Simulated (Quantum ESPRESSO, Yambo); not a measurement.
Two runs on PbSe (Clausthalite).

The structure is cubic, space group Fm-3m (No. 225). Conventional cell: a = 6.121 Å, b = 6.121 Å, c = 6.121 Å, α = 90.00°, β = 90.00°, γ = 90.00°. Pb has 6 Se at 3.06 Å nearest. Nearest to Se lie 6 Pb at 3.06 Å. Farther neighbours and most contacts between anions are not listed.

```
Pb Se
1.0
     0.00000    3.06065    3.06065
     3.06065    0.00000    3.06065
     3.06065    3.06065    0.00000
Pb Se
1 1
Direct
  0.00000 0.00000 0.00000
  0.50000 0.50000 0.50000
```

The cell and positions come from the Crystallography Open Database and are kept as given unless a step says otherwise. Spin-orbit coupling is left out unless a run names it.

The first (Yambo, G0W0 on PBE, norm-conserving files, 4×4×4 mesh, 165 bands, screening to 142.9 eV, Godby-Needs plasmon pole) moved the gap on the mesh from 0.30 eV to 0.73 eV.

**Question.** What gap does the second give (Yambo, G0W0 on PBE, norm-conserving files, 4×4×4 mesh, 383 bands, screening to 217.7 eV, Godby-Needs plasmon pole)?

0.80 eV, that is +0.07 eV from the first. More bands and a higher cutoff deepen the correlation part, unequally for the two edges.

In the G0W0 run levels were corrected at 2 k points alone, so a gap called «on the mesh» is the least over those, and an edge elsewhere would be missed.

The 4×4×4 mesh is coarse for this cell, which bears on the long-range parts of exchange and screening.

Wall times in the study that this comes from, which may hold more runs than are used here (PBE, PbSe, 2 atoms, cutoff 78 Ry), all on 4 MPI ranks of Arm Neoverse V1, shared host:

| program | run | k-mesh | bands | wall time |
| --- | --- | --- | --- | --- |
| Quantum ESPRESSO's pw.x | SCF | 6×6×6 | – | 7.6 s |
| Quantum ESPRESSO's pw.x | states at fixed density | 4×4×4 | 383 | 50 s |

Each time is that of one step. Some steps read the files of earlier runs, which need not all be listed here.

[Paths, hosts, dates, memory and timing lines, banners, echoed tables and standing remarks are left out of the program output.]

[Logs are printed without paths, hosts, clocks, repeated set-up lines and the standing remarks that a program may print on its own settings, such as how far it seeks lower states.]

[Runs of the session that timed out or met a known fault of the program may be left out.]

[Hosts, paths, dates, database ids (printed as entryN), source tags and the programs' standing remarks are cut or masked in the printed files.]

[This study's Quantum ESPRESSO runs used version 7.5.]
